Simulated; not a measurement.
# Screened interactions in NaTiS2 (R3m), part 2 of 2

Aim: U, U′ and J for the Ti t2g shell of NaTiS2 (R3m).

Non-magnetic LDA, then constrained RPA, plane waves, PAW.

So far: Set-up; LDA bands and orbital weights.

## 3. Constrained RPA: Ti t2g, bands v1 to c2, 6×6×6 mesh, medium accuracy

Constrained RPA screens the interaction with every transition except those inside the target bands, which a later many-body model would treat itself.

This step: constrained RPA on LDA, plane waves, PAW.

The input, input.yaml:

```yaml
crystal:
  lattice:
    - [4.74834404, 4.74834404, -2.26435169]
    - [4.74834404, 2.26435169, -4.74834404]
    - [2.26435169, 4.74834404, -4.74834404]
  atoms:
    - { symbol: Na, position: [0.8335764, 0.8335764, 0.8335764] }
    - { symbol: Ti, position: [0.00224612, 0.00224612, 0.00224612] }
    - { symbol: S, position: [0.40562902, 0.40562902, 0.40562902] }
    - { symbol: S, position: [0.59854647, 0.59854647, 0.59854647] }
kpoints:
  mp_grid: { grid: [12, 12, 12] }
hamiltonian:
  xc: lda
scf:
  occupations: { method: gaussian, width: 0.08 }
  n_extra_bands: 19
  max_iter: 150
output:
  crpa:
    kmesh: [6, 6, 6]
    target_bands: [v1, c2]
    projections: [{ species: Ti, l: d, shell: 3, orbitals: [dxz, dyz, dxy] }]
  local_orbitals:
    kmesh: [6, 6, 6]
    orbitals: [{ species: Ti, l: d, shell: 3, orbitals: [dxz, dyz, dxy] }]
    window: { bands: [v1, c2] }
    seedname: lo
```

On the command line:

```sh
$ dft run input.yaml --threads 4 --pin off --max-ram 9216MiB --backend cpu --events-out ev --progress --plain --runs-dir out
```

Numbers of over 12 decimals in the logs are rounded to 6 here.

Output:

```text
[...]
Crystal: 4 atoms, lattice volume = 72.568 Å³
Basis set: ecut = 420 eV, 1415 PW (Γ)
Bands: 36, of which v1, the nominal top of the filled ones, is band 17 counted from 1 (16 counted from 0)
Symmetry: 6 space group operations
[...]
k-points: 189 of 1728 (time reversal used)
[...]
SCF iter   1: F=—  HF=-5661.691117 eV  |F-HF|=—  |Δ(HF+E_count)|=         —  Δρ=7.10e-3  dr2=3.30e-2  ethr=1.77e-3  ⟨swp⟩=5.1  Hψ=31454  notcnv=0  defer=1228
[...]
SCF iter   7: F=-5661.679368 eV  HF=-5661.679369 eV  |F-HF|=3.72e-8  |Δ(HF+E_count)|=   1.34e-8  Δρ=6.67e-6  dr2=4.76e-8  ethr=3.03e-10  ⟨swp⟩=8.3  Hψ=29930  notcnv=0
SCF 1 converged in 7 iterations: F = -5661.679368 eV  dr2 = 4.76e-8
[...]
NSCF: frozen V_eff on 34 k-points
[...]
cRPA screening: q 1/216
cRPA screening: q 2/216
cRPA screening: q 8/216 (q-point 3)
cRPA screening: q 14/216 (q-point 4)
cRPA screening: q 17/216 (q-point 8)
cRPA screening: q 23/216 (q-point 9)
cRPA screening: q 35/216 (q-point 10)
cRPA screening: q 47/216 (q-point 11)
cRPA screening: q 59/216 (q-point 12)
cRPA screening: q 65/216 (q-point 15)
cRPA screening: q 71/216 (q-point 16)
cRPA screening: q 83/216 (q-point 17)
cRPA screening: q 89/216 (q-point 22)
cRPA screening: q 92/216 (q-point 44)
cRPA screening: q 94/216 (q-point 45)
cRPA screening: q 100/216 (q-point 46)
cRPA screening: q 106/216 (q-point 47)
cRPA screening: q 112/216 (q-point 48)
cRPA screening: q 118/216 (q-point 51)
cRPA screening: q 124/216 (q-point 52)
cRPA screening: q 136/216 (q-point 53)
cRPA screening: q 148/216 (q-point 54)
cRPA screening: q 160/216 (q-point 58)
cRPA screening: q 166/216 (q-point 59)
cRPA screening: q 178/216 (q-point 60)
cRPA screening: q 184/216 (q-point 65)
cRPA screening: q 190/216 (q-point 87)
cRPA screening: q 192/216 (q-point 88)
cRPA screening: q 198/216 (q-point 89)
cRPA screening: q 204/216 (q-point 94)
cRPA screening: q 210/216 (q-point 95)
cRPA screening: q 216/216 (q-point 130)
SCF converged after 7 iterations
Free energy (F): -5661.679368 eV
[...]
Internal energy: -5661.668938 eV  (E = F + TS)
E sigma→0 (E₀):  -5661.674153 eV
Entropy (-TS):   -0.010430 eV (-2.608 meV/atom)
Fermi energy:    8.336497 eV
[...]
--- Band table (eV; the first three rows and the last of 189) ---
  k-point 0: bands = [... 13 lower, 6.0687, 7.0874, 7.0874, 8.3195, 8.3691, 8.3691, 10.9433, 10.9433, ... 15 higher]
  k-point 1: bands = [... 13 lower, 6.2431, 6.5290, 6.8694, 8.3326, 8.5190, 8.5749, 10.6775, 10.8827, ... 15 higher]
  k-point 2: bands = [... 13 lower, 5.4576, 6.3771, 6.4747, 8.2739, 8.7653, 8.9191, 10.3755, 10.7755, ... 15 higher]
  k-point 188: bands = [... 13 lower, 4.9276, 7.1559, 7.1559, 8.3681, 8.3681, 8.9638, 10.8277, 10.8277, ... 15 higher]
--- cRPA (band scheme, projected local orbitals): target bands 17..19 (1-based), 3 Wannier function(s), 6×6×6 mesh, 38 bands' worth read of 43 solved, ecut_chi 136.0 eV, v(q+G=0) probe_charge, pair densities all_electron ---
  bands read: the sum over 38 bands ends inside a degenerate multiplet in 3 slots, whose members it reads at an even weight; the widest, k=86: bands 38 to 39 (counted from 1) at 1/2 each
  χ-basis size per q: N_G = 256..274
  window electrons = 1.0000, filled by tetrahedron_uncorrected; constrained ε̄⁻¹(q = 0, 0) head = 0.132356; min gauge Gram eig = 0.6432
  Kanamori averages over each shell's own Wannier functions (sites counted from 0, functions from 1):
    Site 1, 3D, 3 of 5 d orbitals (Wannier functions 1, 2, 3; wannier90's mr 2, 3, 5):
      screened: U = 2.3450 eV, U' = 1.6797 eV, J = 0.3220 eV
      screened, to within: U = 4.5e-3 eV, U' = 4.5e-3 eV, J = 5.4e-4 eV
      bare: V = 12.9524 eV, V' = 12.0348 eV, J = 0.4382 eV
  Hermiticity witness max|P − P†| over intra, direct and exchange elements: 1.07e-14 eV (screened), 1.64e-19 eV (bare)
  Reality witness max|Im| over intra, direct and exchange elements: 3.05e-18 eV (screened), 1.84e-19 eV (bare)
```

It took 13 min on 4 threads of Arm Neoverse V1, shared host; peak memory 0.97 GiB.

This step gave:

```yaml
u: 2.345 eV
u_prime_inter_orbital: 1.680 eV
j: 0.3220 eV
bare_v: 12.95 eV
bare_j: 0.4382 eV
stated_bound_on_u: 0.004410 eV
u_over_bare_v: 0.1810
electrons_in_the_window: 1.0000
head_of_the_constrained_inverse_dielectric_matrix: 0.1324
least_eigenvalue_of_the_projection_s_overlap: 0.6432
target_functions: 3
bands_in_the_sums: 38
r_m_s_miss_of_the_model_bands: 0.02136 eV
width_of_the_target_bands: 1.981 eV
weight_of_the_projected_orbitals_in_the_window: 0.8626
```

On the Ti t2g shell, screening brings the on-site interaction from 13.0 eV down to U = 2.35 eV.

Kanamori averages over each shell's functions. Crpa shells, by row:

| site | element | shell | orbitals | U (eV) | U' (eV) | J (eV) | bare V (eV) | bare V' (eV) | bare J (eV) | bound on U (eV) |
| --- | --- | --- | --- | --- | --- | --- | --- | --- | --- | --- |
| 2 | Ti | 3D | 3 | 2.345 | 1.68 | 0.322 | 12.95 | 12.03 | 0.4382 | 0.00441 |

Density-density elements U_iijj, eV. U matrix, by row:

| orbital | Ti2 dxz | Ti2 dyz | Ti2 dxy |
| --- | --- | --- | --- |
| Ti2 dxz | 2.345 | 1.68 | 1.68 |
| Ti2 dyz | 1.68 | 2.345 | 1.68 |
| Ti2 dxy | 1.68 | 1.68 | 2.345 |

Exchange elements U_ijji, eV. J matrix, by row:

| orbital | Ti2 dxz | Ti2 dyz | Ti2 dxy |
| --- | --- | --- | --- |
| Ti2 dxz | - | 0.322 | 0.322 |
| Ti2 dyz | 0.322 | - | 0.322 |
| Ti2 dxy | 0.322 | 0.322 | - |

Projected local orbitals of the target window. Electronic bands along the path, in eV, zero at the Fermi level; # counts the bands kept:

| point | #1 | #2 | #3 |
| --- | --- | --- | --- |
| Γ | -0.02 | 0.03 | 0.03 |
| halfway | 0.03 | 0.03 | 0.39 |
| T | 0.03 | 0.03 | 0.63 |
| halfway | 0.25 | 0.28 | 1.25 |
| H2 | 0.60 | 0.81 | 1.00 |
| jump to H0 | 0.60 | 0.81 | 1.00 |
| halfway | 0.16 | 0.90 | 1.14 |
| L | -0.53 | 0.98 | 1.30 |
| halfway | -0.19 | 0.72 | 0.85 |
| Γ | -0.02 | 0.03 | 0.03 |
| halfway | 0.09 | 0.60 | 1.05 |
| S0 | 0.60 | 0.83 | 0.99 |
| jump to S2 | 0.60 | 0.83 | 0.99 |
| halfway | -0.04 | 1.01 | 1.12 |
| F | -0.67 | 0.99 | 1.31 |
| halfway | -0.31 | 0.82 | 0.99 |
| Γ | -0.02 | 0.03 | 0.03 |

The same for Kohn-Sham, solved directly:

| point | #1 | #2 | #3 |
| --- | --- | --- | --- |
| Γ | -0.02 | 0.03 | 0.03 |
| T | 0.03 | 0.03 | 0.63 |
| H2 | 0.60 | 0.79 | 1.01 |
| H0 | 0.60 | 0.79 | 1.01 |
| L | -0.53 | 0.98 | 1.30 |
| Γ | -0.02 | 0.03 | 0.03 |
| S0 | 0.60 | 0.82 | 0.99 |
| S2 | 0.60 | 0.82 | 0.99 |
| F | -0.67 | 0.99 | 1.31 |
| Γ | -0.02 | 0.03 | 0.03 |

The first set of electronic bands as a text plot (rows in eV; labels by their first letter):

```
    1.3 |         **       ****                      ******
    1.2 |        *  *          *              *            *
    1.1 |            **   *                  * *    *
    1.0 |       *      ***   *  *           *    ********   *
    0.9 |                 *** ****              *        **
    0.9 |      *       ***       **        *   * **        **
    0.8 |                                     *              *
    0.7 |     *       *           **      *  *               *
    0.6 |   **       * *                    *    *
    0.5 |            ** *          **           * *           *
    0.4 |  *        *    *                 *   *              *
    0.4 |          **               *    *
    0.3 | *    *****                 *    *   *    *           *
    0.2 |      *          *          *   *   *                 *
    0.1 |     *                         *   *                   *
    0.0 |*****                        ******                    *
   -0.1 |                           ****            *         **
   -0.1 |                          *
   -0.2 |                  *      *                          *
   -0.3 |                        *                          *
   -0.4 |                   *   *                    *
   -0.5 |                      *                           *
   -0.6 |                    **                           *
   -0.6 |                                             ****
         Γ   T        H|H    L        Γ          S|S   F        Γ
```

Onsite levels, by row:

| orbital | level less Fermi level (eV) |
| --- | --- |
| Ti2 dxz | 0.5812 |
| Ti2 dyz | 0.5812 |
| Ti2 dxy | 0.5812 |

Largest distinct elements between sites. Hoppings, by row:

| from | to | cell | distance (Å) | t (eV) |
| --- | --- | --- | --- | --- |
| Ti2 dyz | Ti2 dyz | -1 1 0 | 3.513 | -0.3255 |
| Ti2 dxy | Ti2 dxy | 1 -1 0 | 3.513 | 0.0897 |
| Ti2 dxz | Ti2 dxz | 2 0 -2 | 7.026 | -0.0635 |
| Ti2 dxy | Ti2 dxz | 1 -1 0 | 3.513 | -0.0507 |
| Ti2 dxz | Ti2 dyz | 0 -1 1 | 3.513 | 0.05 |
| Ti2 dxy | Ti2 dxy | -1 0 0 | 7.087 | -0.031 |
| Ti2 dyz | Ti2 dxz | -1 1 1 | 7.91 | -0.0268 |
| Ti2 dxy | Ti2 dyz | 1 0 0 | 7.087 | 0.0206 |
| Ti2 dxz | Ti2 dyz | 0 -1 0 | 7.087 | -0.0181 |
| Ti2 dyz | Ti2 dxy | 1 -2 1 | 6.085 | 0.0175 |
| Ti2 dxz | Ti2 dxz | 3 0 -3 | 10.54 | -0.0166 |
| Ti2 dxy | Ti2 dyz | 0 1 0 | 7.087 | 0.0135 |

## 4. What came out

- Ti t2g: U 2.35 eV, U′ 1.68 eV, J 0.32 eV, bare V 13.0 eV
- method: constrained RPA on non-magnetic LDA, 6×6×6 mesh, static

In words: For Ti t2g, screening cuts the on-site interaction from 12.95 eV to 2.35 eV (18 %), while J goes only from 0.44 eV to 0.32 eV: the monopole is screened far more than the multipoles. U − 2J differs from U′ by +0.02 eV, so the Kanamori relation holds well. U is 1.2 times the width of the target bands. The parent state is non-magnetic and the interaction static (zero frequency); U depends on the window and the orbitals, so it belongs to this model alone. The bands cross the Fermi level under this constraint, which need not be the crystal's state: magnetic order, correlation or a lattice distortion may open a gap.

[Paths, hosts, dates, memory and timing lines, banners, echoed tables and standing remarks are left out of the program output.]

[Logs are printed without paths, hosts, clocks, repeated set-up lines and the standing remarks that a program may print on its own settings, such as how far it seeks lower states.]

[Runs of the session that timed out or met a known fault of the program may be left out.]

[Hosts, paths, dates, database ids (printed as entryN), source tags and the programs' standing remarks are cut or masked in the printed files.]
